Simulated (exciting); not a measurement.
The Ag L₃ edge of atom 1 in Ag2S, space group Cm, with 2 S at 2.41 Å (linear, site symmetry m), was computed at 2 levels: exchange and screened direct term (singlet BSE) and independent particles. Common settings: exciting, all-electron LAPW+lo, LDA, 3×3×2 shifted k points, 41 conduction bands, |G+q| up to 3 bohr⁻¹ (2 in the exchange term), full RPA screening with nempty = 75, Lorentzian half width 1.2 eV.

Energy from the Kohn–Sham onset, core level to the lowest empty state found on the meshes used; all runs on one relative scale:

```tsv
E (eV)	run 1	run 2
-10.5	0.01	0.02
-10.0	0.01	0.02
-9.5	0.02	0.02
-9.0	0.02	0.02
-8.5	0.02	0.02
-8.0	0.02	0.02
-7.5	0.02	0.03
-7.0	0.02	0.03
-6.5	0.02	0.03
-6.0	0.03	0.04
-5.5	0.03	0.04
-5.0	0.03	0.05
-4.5	0.04	0.05
-4.0	0.04	0.06
-3.5	0.05	0.07
-3.0	0.05	0.09
-2.5	0.06	0.11
-2.0	0.08	0.14
-1.5	0.10	0.19
-1.0	0.12	0.26
-0.5	0.16	0.37
0.0	0.23	0.49
0.5	0.31	0.55
1.0	0.38	0.57
1.5	0.43	0.55
2.0	0.46	0.53
2.5	0.47	0.52
3.0	0.49	0.51
3.5	0.50	0.49
4.0	0.48	0.48
4.5	0.46	0.47
5.0	0.43	0.47
5.5	0.42	0.48
6.0	0.42	0.50
6.5	0.42	0.53
7.0	0.45	0.58
7.5	0.49	0.62
8.0	0.53	0.64
8.5	0.56	0.62
9.0	0.57	0.61
9.5	0.58	0.59
10.0	0.58	0.56
10.5	0.57	0.54
11.0	0.55	0.52
11.5	0.54	0.51
12.0	0.53	0.49
12.5	0.51	0.47
13.0	0.50	0.46
13.5	0.49	0.46
14.0	0.48	0.46
14.5	0.49	0.47
15.0	0.50	0.49
15.5	0.52	0.50
16.0	0.54	0.51
16.5	0.55	0.52
17.0	0.57	0.52
17.5	0.58	0.52
18.0	0.59	0.51
18.5	0.60	0.50
19.0	0.61	0.49
```

**Question.** Which run is which, and why?

Run 1: independent particles; highest local maximum in the window at 9.8 eV. Run 2: exchange and screened direct term (singlet BSE); highest local maximum in the window at 7.9 eV. The attractive direct term pulls weight down: the curves pass 0.10 at -1.5 and -2.8 eV in the order of the runs. Fine structure above the first lines is partly noise of the 18-point mesh.

Measured cost of the runs behind these results (exciting, LDA, LAPW, Ag2S, 6 atoms), on shared hosts:

| run | k-mesh | empty bands | hardware | wall time |
| --- | --- | --- | --- | --- |
| SCF | 4×4×2 | – | 4 MPI ranks of Intel Xeon at 2.70GHz | 1.7 min |
| core-level BSE, from stored matrix elements | 3×3×2 | 41 | 4 MPI ranks of Intel Xeon at 2.70GHz | 12 min |
| independent-particle core spectrum, from stored matrix elements | 3×3×2 | 41 | 4 threads of Intel Xeon at 2.70GHz | 3 s |

Each time is that of one step. Some steps read the files of earlier runs, which need not all be listed here.

[Banner, clock and machine lines of the logs are left out without a mark of their own.]

[Logs are printed without paths, hosts, clocks, repeated set-up lines and the standing remarks that a program may print on its own settings, such as how far it seeks lower states.]

[Hosts, paths, dates, database ids (printed as entryN), source tags and the programs' standing remarks are cut or masked in the printed files.]
